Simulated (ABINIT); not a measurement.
CdTe (F-43m), treated twice.

It takes space group F-43m (No. 216, cubic). The conventional cell has a = 6.480 Å, b = 6.480 Å, c = 6.480 Å, α = 90.00°, β = 90.00°, γ = 90.00°. Nearest to Cd lie 4 Te at 2.81 Å. Nearest to Te lie 4 Cd at 2.81 Å. Farther neighbours and most contacts between anions are not listed.

```cif
data_structure
_symmetry_space_group_name_H-M 'P 1'
_symmetry_Int_Tables_number 1
_cell_length_a 4.5821
_cell_length_b 4.5821
_cell_length_c 4.5821
_cell_angle_alpha 60.000
_cell_angle_beta 60.000
_cell_angle_gamma 60.000
_cell_volume 68.02
loop_
_atom_site_label
_atom_site_type_symbol
_atom_site_fract_x
_atom_site_fract_y
_atom_site_fract_z
_atom_site_occupancy
Cd1 Cd 0.00000 0.00000 0.00000 1
Te2 Te 0.25000 0.25000 0.25000 1
```

The cell and positions come from the Crystallography Open Database and are kept as given unless a step says otherwise. Spin-orbit coupling is left out unless a run names it.

The first (ABINIT, G0W0 on PBE, norm-conserving files, 4×4×4 mesh, 200 bands, screening to 163.3 eV, Godby-Needs plasmon pole) moved the gap on the mesh from 0.77 eV to 1.54 eV.

Question: What gap does the second give (ABINIT, evGW0 on PBE, norm-conserving files, 4×4×4 mesh, 200 bands, screening to 163.3 eV, Godby-Needs plasmon pole, carried to self-consistency)?

1.64 eV, that is +0.10 eV from the first. Updating the levels in G widens the gap a little.

The 4×4×4 mesh is coarse for this cell, which bears on the long-range parts of exchange and screening.

The RPA ε∞ on this mesh reaches over 25; with a narrow direct gap a coarse mesh can overstate it, and the correction is then too small.

Wall times in the study that this comes from, which may hold more runs than are used here (ABINIT, PBE, CdTe, 2 atoms, cutoff 47 Ha), all on 4 MPI ranks of Arm Neoverse V1, shared host:

| run | k-mesh | bands | screening cutoff | frequencies | runs | wall time |
| --- | --- | --- | --- | --- | --- | --- |
| SCF | 6×6×6 | – | – | – | 1 | 44 s |
| states at fixed density | 4×4×4 | 220 | – | – | 1 | 2.7 min |
| screening | 4×4×4 | 200 | 6 Ha | plasmon pole | 1 | 4.6 min |
| G0W0 self-energy | 4×4×4 | 200 | 6 Ha | plasmon pole | 1 | 22 s |
| evGW0 self-energy, one cycle | 4×4×4 | 200 | 6 Ha | plasmon pole | 4 | 10 min each |

Each time is that of one step. Some steps read the files of earlier runs, which need not all be listed here.

[Paths, hosts, dates, memory and timing lines, banners, echoed tables and standing remarks are left out of the program output.]

[Logs are printed without paths, hosts, clocks, repeated set-up lines and the standing remarks that a program may print on its own settings, such as how far it seeks lower states.]

[Runs of the session that timed out or met a known fault of the program may be left out.]

[Hosts, paths, dates, database ids (printed as entryN), source tags and the programs' standing remarks are cut or masked in the printed files.]

[G0W0 gaps are taken among the corrected bands and points alone; a level outside them can change the order at an edge.]

[Where the unnamed code stands beside ABINIT at settings called matched, ABINIT's density can come from a denser mesh and the files from another edition; pairs whose starting gaps differed by over 0.03 eV were left out, so agreement reads better than it is.]
